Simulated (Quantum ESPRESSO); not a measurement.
## LiBr (Fm-3m): from Born charge to LO-TO splitting

Wanted: the LO mode of LiBr (Fm-3m) from the TO mode and the field response.

Program: Quantum ESPRESSO 7.5. Level of theory: DFT LDA, scalar-relativistic, plane waves, PseudoDojo norm-conserving pseudopotentials. Results are calculated unless marked as measured.

**1. The relaxed structure**

Symmetry: Fm-3m, No. 225, cubic system. The conventional cell has a = 5.302 Å, b = 5.302 Å, c = 5.302 Å, α = 90.00°, β = 90.00°, γ = 90.00°. Li has 6 Br at 2.65 Å nearest. Nearest to Br lie 6 Li at 2.65 Å. Farther neighbours and most contacts between anions are not listed.

Structure file:

```
Li Br
1.0
     0.00000    2.65105    2.65105
     2.65105    0.00000    2.65105
     2.65105    2.65105    0.00000
Li Br
1 1
Direct
  0.00000 0.00000 0.00000
  0.50000 0.50000 0.50000
```

This is the cell after its relaxation at this level of theory, not the database cell from which that began.

**2. What the response run gave**

A linear-response run on the relaxed cell, with the response to an electric field; only its zone-centre results are used. Cutoff 66 Ry, k mesh 6×6×6.

Log:

```text
[banners, grids, parts of the stress and lines that vanish by symmetry left out]
Program PHONON v.7.5
     Reading xml data from directory:

[...]
Exchange-correlation= PW
                           (   1   4   0   0   0   0   0)
[...]
kinetic-energy cut-off    =      66.0000  Ry
     charge density cut-off    =     264.0000  Ry
     convergence threshold     =      1.0E-18
[...]
Exchange-correlation= PW
                           (   1   4   0   0   0   0   0)
[...]
q = (   0.0000000   0.0000000   0.0000000 )
     49 Sym.Ops. (with q -> -q+G )
     G cutoff =  335.6652  (  18149 G-vectors)     FFT grid: ( 40, 40, 40)
     number of k points=    16
[...]
Mode symmetry, O_h (m-3m)  point group:
[...]
Dielectric constant
[...]
End of electric fields calculation
          Dielectric constant in cartesian axis
          (       3.741170725       0.000000000       0.000000000 )
          (       0.000000000       3.741170725       0.000000000 )
          (       0.000000000       0.000000000       3.741170725 )
          Effective charges (d Force / dE) in cartesian axis without acoustic sum rule applied (asr)
           atom    1  Li    Mean Z*:        1.21366
      Ex  (        1.21366       -0.00000       -0.00000 )
      Ey  (       -0.00000        1.21366       -0.00000 )
      Ez  (       -0.00000       -0.00000        1.21366 )
           atom    2  Br    Mean Z*:       -1.22968
      Ex  (       -1.22968        0.00000        0.00000 )
      Ey  (        0.00000       -1.22968        0.00000 )
      Ez  (        0.00000        0.00000       -1.22968 )
          Effective charges Sum: Mean:       -0.01602
[...]
Effective charges (d Force / dE) in cartesian axis with asr applied:
           atom    1  Li    Mean Z*:        1.22167
[...]
atom    2  Br    Mean Z*:       -1.22167
[...]
Representation #   1 modes #   1   2   3
[...]
End of self-consistent calculation
     Convergence has been achieved
     Representation #   2 modes #   4   5   6
[...]
End of self-consistent calculation
     Convergence has been achieved
[...]
Dielectric constant in cartesian axis
          (       3.741170725       0.000000000       0.000000000 )
          (       0.000000000       3.741170725       0.000000000 )
          (       0.000000000       0.000000000       3.741170725 )
          Effective charges (d Force / dE) in cartesian axis without acoustic sum rule applied (asr)
           atom    1  Li    Mean Z*:        1.21366
      Ex  (        1.21366       -0.00000       -0.00000 )
      Ey  (       -0.00000        1.21366       -0.00000 )
      Ez  (       -0.00000       -0.00000        1.21366 )
           atom    2  Br    Mean Z*:       -1.22968
      Ex  (       -1.22968        0.00000        0.00000 )
      Ey  (        0.00000       -1.22968        0.00000 )
      Ez  (        0.00000        0.00000       -1.22968 )
          Effective charges Sum: Mean:       -0.01602
[...]
Effective charges (d Force / dE) in cartesian axis with asr applied:
           atom    1  Li    Mean Z*:        1.22167
[...]
atom    2  Br    Mean Z*:       -1.22167
[...]
q = (    0.000000000   0.000000000   0.000000000 )
[...]
freq (    1) =       0.016765 [THz] =       0.559219 [cm-1]
     freq (    2) =       0.016765 [THz] =       0.559219 [cm-1]
     freq (    3) =       0.016765 [THz] =       0.559219 [cm-1]
     freq (    4) =       5.959524 [THz] =     198.788339 [cm-1]
     freq (    5) =       5.959524 [THz] =     198.788339 [cm-1]
     freq (    6) =       5.959524 [THz] =     198.788339 [cm-1]
[...]
Mode symmetry, O_h (m-3m)  point group:
     freq (   1-   3) =          0.6  [cm-1]   --> T_1u G_15  G_4- I
     freq (   4-   6) =        198.8  [cm-1]   --> T_1u G_15  G_4- I

   JOB DONE.
```

| quantity | value |
| --- | --- |
| cell volume Ω (Å³) | 37.263 |
| mass of Li (u) | 6.940 |
| mass of Br (u) | 79.904 |
| Born charge of Li, raw (e) | 1.214 |
| Born charge of Br, raw (e) | -1.230 |
| ε∞ | 3.741 |
| ω(TO) after the sum rule (cm⁻¹) | 198.8 |

**3. The calculation**

The charges must sum to zero over the cell; taking off their mean, -0.008 e, leaves Z* = 1.222 e on Li. In the polar mode Li moves against Br, so the reduced mass is μ = 6.94 × 79.90 / 86.84 = 6.385 u.

A longitudinal wave builds up a field that adds to the restoring force: ω(LO)² = ω(TO)² + 4π Z*² / (μ Ω ε∞), in Hartree atomic units. With μ = 11640 electron masses and Ω = 251.47 bohr³ the second term is 1.7128e-06 Ha², or 82503 cm⁻² (1 Ha = 219474.6 cm⁻¹).

So ω(LO) = √(39510 + 82503) = 349.3 cm⁻¹, and by the Lyddane-Sachs-Teller relation ε₀ = ε∞ (ω(LO)/ω(TO))² = 11.55.

**4. Check against the program**

The analysis program adds the same non-analytic term to the full matrix, here for q along (1 0 0).

Log:

```text
[banner, memory and clock lines left out]
Program DYNMAT v.7.5

     Reading Dynamical Matrix from file g.dyn
     ...Force constants read
     ...epsilon and Z* read

     Polarizability (A^3 units)
     multiply by 0.522542 for Clausius-Mossotti correction
         8.128451    0.000000    0.000000
         0.000000    8.128451    0.000000
         0.000000    0.000000    8.128451

     IR activities are in (D/A)^2/amu units

# mode   [cm-1]    [THz]      IR
    1     -0.00   -0.0000    0.0000
    2     -0.00   -0.0000    0.0000
    3      0.00    0.0000    0.0000
    4    198.77    5.9590    5.3925
    5    198.77    5.9590    5.3925
    6    349.30   10.4717    5.3925
```

ε₀ comes from the program's run without a direction of q.

| quantity | by hand | program |
| --- | --- | --- |
| ω(LO) (cm⁻¹) | 349.3 | 349.3 |
| ε₀ | 11.55 | 11.55 |

**5. Outcome**

```json
{"TO mode": "198.8 cm⁻¹", "LO mode": "349.3 cm⁻¹", "static dielectric constant": "11.55"}
```

The LO mode of LiBr (Fm-3m) lies at 349 cm⁻¹, 151 cm⁻¹ above the TO mode; the formula meets the program within 0.1 cm⁻¹, as it must for a cubic crystal with one polar mode. ω(LO)² − ω(TO)² goes with Z*²/ε∞: an error of 5 % in ε∞ would move the LO mode by 5.7 cm⁻¹, and semilocal functionals tend to overestimate ε∞. The raw charges miss their sum by 0.016 e, a sign that the k mesh is short for the field response, so ε∞ may be some per cent too high. These are harmonic values at zero temperature, at the volume of this functional, for the structure held cubic; stability elsewhere in the zone is no part of this calculation.

Wall times in the study that this comes from, which may hold more runs than are used here (LDA, LiBr, 2 atoms, k-mesh 6×6×6, cutoff 66 Ry), on shared hosts:

| program | run | hardware | runs | wall time |
| --- | --- | --- | --- | --- |
| Quantum ESPRESSO's pw.x | SCF | 4 MPI ranks of Arm Neoverse V2 | 1 | 1.8 s |
| Quantum ESPRESSO's ph.x | phonons by linear response | 4 MPI ranks of Arm Neoverse V2 | 1 | 20 s |
| Quantum ESPRESSO's dynmat.x | zone-centre modes, IR and Raman | 1 thread of Arm Neoverse V2 | 2 | 0.47 to 0.48 s each |

Each time is that of one step. Some steps read the files of earlier runs, which need not all be listed here.

[Host names and launcher messages were left out of these logs when they were recorded.]

[Logs are printed without paths, hosts, clocks, repeated set-up lines and the standing remarks that a program may print on its own settings, such as how far it seeks lower states.]

[Hosts, paths, dates, database ids (printed as entryN), source tags and the programs' standing remarks are cut or masked in the printed files.]
